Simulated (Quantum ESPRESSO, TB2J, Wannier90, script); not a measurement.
# VRu: a test of exchange couplings that could not be completed, part 2 of 2

Aim: exchange couplings of VRu from a Wannier model, and a test of them on the energies of other orders.

Quantum ESPRESSO, Wannier90 and TB2J; PBE, plane waves, collinear spins.

So far. Step 2 (Self-consistent run): The largest moment ends at 0.36 μB, far under the largest typed one.

### Step 7. Couplings by TB2J

Started as:

```bash
> OMP_NUM_THREADS=1 wann2J.py --posfile POSCAR --efermi 20.7637 --kmesh 9 9 7 --elements Ru V --prefix_up w_up --prefix_down w_dn --emin -9.1 --nz 60 --rcut 8 --np 1 --output_path TB2J_results > tb2j.out
```

Numbers of over 12 decimals in the logs are rounded to 6 here.

What it wrote:

```text
TB2J version 0.9.22
Copyright (C) 2018-2026  TB2J group.
This software is distributed with the 2-Clause BSD License, without any warranty. For more details, see the LICENSE file delivered with this software.
Reading atomic structure from file ./POSCAR.
Reading Wannier90 hamiltonian: spin up.
Reading Wannier90 hamiltonian: spin down.
Starting to calculate exchange.
Using CPU for calculation.
starting to prepare eigenvalues and eigenvectors for 567 k-points...
Finished preparing eigenvalues and eigenvectors.
starting to prepare eigenvalues and eigenvectors for 567 k-points...
Finished preparing eigenvalues and eigenvectors.
A gap is found at -8.441137, set emin to it.
Green's function Calculation started.
All calculation finished. The results are in TB2J_results directory.
```

Hardware: 1 MPI rank of Arm Neoverse V2, shared host.

The first shells as TB2J gives them (meV; mean, least and largest), not tested:

```
        pair  distance (Å)  pairs     mean    least  largest
Ru-V opposed         2.603     16  -0.0691  -0.0691  -0.0691
         V-V         2.944      4     1.19     1.19     1.19
       Ru-Ru         2.944      4   9.0e-4   9.0e-4   9.0e-4
         V-V         3.126      2    0.292    0.292    0.292
       Ru-Ru         3.126      2   8.0e-4   8.0e-4   8.0e-4
```

### Step 8. Order ferro ++

File order.in:

```
&control
  calculation = 'scf', prefix = 'w', outdir = './tmp', pseudo_dir = './pseudo'
/
&system
  ibrav = 0, nat = 2, ntyp = 2
  ecutwfc = 71
  occupations = 'smearing', smearing = 'fd', degauss = 0.003675
  nspin = 2
  starting_magnetization(1) = 0.173
  starting_magnetization(2) = 0.141
/
&electrons
  conv_thr = 1e-07, mixing_beta = 0.25, mixing_mode = 'local-TF', electron_maxstep = 100
/
CELL_PARAMETERS angstrom
 2.94400000 0.00000000 0.00000000
 0.00000000 2.94400000 0.00000000
 0.00000000 0.00000000 3.12600000
ATOMIC_SPECIES
 V 1.0 V.upf
 Ru 1.0 Ru.upf
ATOMIC_POSITIONS crystal
 V 0.50000000 0.50000000 0.50000000
 Ru 0.00000000 0.00000000 0.00000000
K_POINTS automatic
 10 10 10 0 0 0
```

Started as:

```bash
> OMP_NUM_THREADS=1 mpirun -n 4 pw.x -nk 4 -in order.in > order.out
```

What it wrote:

```text
[excerpt: banner, timings and solver notes left out]
[banner, memory and clock lines left out]
     bravais-lattice index     =            0
     lattice parameter (alat)  =       5.5634  a.u.
     unit-cell volume          =     182.8358 (a.u.)^3
     number of atoms/cell      =            2
     number of atomic types    =            2
     number of electrons       =        29.00
[...]
xc contribution           =     -57.03794229 Ry
     ewald contribution        =    -271.21799475 Ry
     total magnetization       =     0.57 Bohr mag/cell
     absolute magnetization    =     0.66 Bohr mag/cell
     convergence has been achieved in  17 iterations
     XML data file, charge density, pseudopotentials, collected wavefunctions
                                        0.00s GPU  (    3912 calls)
                                        0.00s GPU  (    3912 calls)
[key lines of the parts left out:]
!    total energy              =    -349.81030947 Ry
the Fermi energy is    20.7596 ev
```

Elapsed: 36 s, on 4 MPI ranks.

The run ends ferromagnetic, with a largest moment of 0.53 μB and 0.006 eV an atom from the first run.

### Step 9. Order antiferro q=(1/2,1/2,1/2) +−+−

File order.in:

```
&control
  calculation = 'scf', prefix = 'w', outdir = './tmp', pseudo_dir = './pseudo'
/
&system
  ibrav = 0, nat = 4, ntyp = 4
  ecutwfc = 71
  occupations = 'smearing', smearing = 'fd', degauss = 0.003675
  nspin = 2
  starting_magnetization(1) = 0.173
  starting_magnetization(2) = -0.173
  starting_magnetization(3) = 0.141
  starting_magnetization(4) = -0.141
/
&electrons
  conv_thr = 1e-07, mixing_beta = 0.25, mixing_mode = 'local-TF', electron_maxstep = 100
/
CELL_PARAMETERS angstrom
 5.88800000 0.00000000 0.00000000
 2.94400000 2.94400000 0.00000000
 2.94400000 0.00000000 3.12600000
ATOMIC_SPECIES
 V1 1.0 V.upf
 V2 1.0 V.upf
 Ru1 1.0 Ru.upf
 Ru2 1.0 Ru.upf
ATOMIC_POSITIONS crystal
 V1 0.75000000 0.50000000 0.50000000
 V2 0.25000000 0.50000000 0.50000000
 Ru1 0.00000000 0.00000000 0.00000000
 Ru2 0.50000000 0.00000000 0.00000000
K_POINTS automatic
 10 10 10 0 0 0
```

What it wrote:

```text
[excerpt: banner, timings and solver notes left out]
[banner, memory and clock lines left out]
     bravais-lattice index     =            0
     lattice parameter (alat)  =      11.1267  a.u.
     unit-cell volume          =     365.6716 (a.u.)^3
     number of atoms/cell      =            4
     number of atomic types    =            4
     number of electrons       =        58.00
[...]
xc contribution           =    -114.05155540 Ry
     ewald contribution        =    -542.43598949 Ry
     total magnetization       =    -0.03 Bohr mag/cell
     absolute magnetization    =     0.04 Bohr mag/cell
     convergence has been achieved in  52 iterations
     XML data file, charge density, pseudopotentials, collected wavefunctions
                                        0.00s GPU  (   14390 calls)
                                        0.00s GPU  (   14390 calls)
[key lines of the parts left out:]
!    total energy              =    -699.62017474 Ry
the Fermi energy is    20.7811 ev
```

It took 11 min on 4 MPI ranks; 43 min of CPU time.

The run ends non-magnetic, with a largest moment of 0.02 μB and 0.007 eV an atom from the first run.

### Step 10. Order antiferro q=(0,1/2,0) +−+−

This run holds the same structure in another cell (a 5.888 → 2.944 Å, b 4.163 → 5.888 Å, c 4.294 → 3.126 Å, α 61.0 → 90.0°, β 46.7 → 90.0°, γ 45.0 → 90.0°).

Edit order.in of step 9 so:

```diff
@@ -17,5 +17,5 @@
 CELL_PARAMETERS angstrom
- 5.88800000 0.00000000 0.00000000
- 2.94400000 2.94400000 0.00000000
- 2.94400000 0.00000000 3.12600000
+ 2.94400000 0.00000000 0.00000000
+ 0.00000000 5.88800000 0.00000000
+ 0.00000000 0.00000000 3.12600000
 ATOMIC_SPECIES
@@ -26,7 +26,7 @@
 ATOMIC_POSITIONS crystal
- V1 0.75000000 0.50000000 0.50000000
- V2 0.25000000 0.50000000 0.50000000
+ V1 0.50000000 0.25000000 0.50000000
+ V2 0.50000000 0.75000000 0.50000000
  Ru1 0.00000000 0.00000000 0.00000000
- Ru2 0.50000000 0.00000000 0.00000000
+ Ru2 0.00000000 0.50000000 0.00000000
 K_POINTS automatic
- 10 10 10 0 0 0
+ 10 5 10 0 0 0
```

What it wrote:

```text
[excerpt: banner, timings and solver notes left out]
[banner, memory and clock lines left out]
     bravais-lattice index     =            0
     lattice parameter (alat)  =       5.5634  a.u.
     unit-cell volume          =     365.6716 (a.u.)^3
     number of atoms/cell      =            4
     number of atomic types    =            4
     number of electrons       =        58.00
[...]
xc contribution           =    -114.05140518 Ry
     ewald contribution        =    -542.43598949 Ry
     total magnetization       =     0.01 Bohr mag/cell
     absolute magnetization    =     0.01 Bohr mag/cell
     convergence has been achieved in  25 iterations
     XML data file, charge density, pseudopotentials, collected wavefunctions
                                        0.00s GPU  (    9267 calls)
                                        0.00s GPU  (    9267 calls)
[key lines of the parts left out:]
!    total energy              =    -699.62023448 Ry
the Fermi energy is    20.7810 ev
```

Wall time 3.6 min (4 MPI ranks); 14 min of CPU time.

The run ends non-magnetic, with a largest moment of 0.01 μB and 0.007 eV an atom from the first run.

### Step 11. Outcome

| Quantity | Value |
| --- | --- |
| test of the couplings | not completed |

What this shows: Fewer than two orders converged with their typed signs and full moments, so there is no difference of energies to predict.

[Logs and program files are shortened in this print: banners, set-up blocks, solver, clock and traceback lines can be left out without a mark of their own.]

[Logs are printed without paths, hosts, clocks, repeated set-up lines and the standing remarks that a program may print on its own settings, such as how far it seeks lower states.]

[Hosts, paths, dates, database ids (printed as entryN), source tags and the programs' standing remarks are cut or masked in the printed files.]

[Where a cell is said to come from a database of computed structures, the database is the Materials Project.]

[Lattice constants of own cells that a recipe calls measured were typed without a cited source.]

[This study's Quantum ESPRESSO runs used version 7.5.]
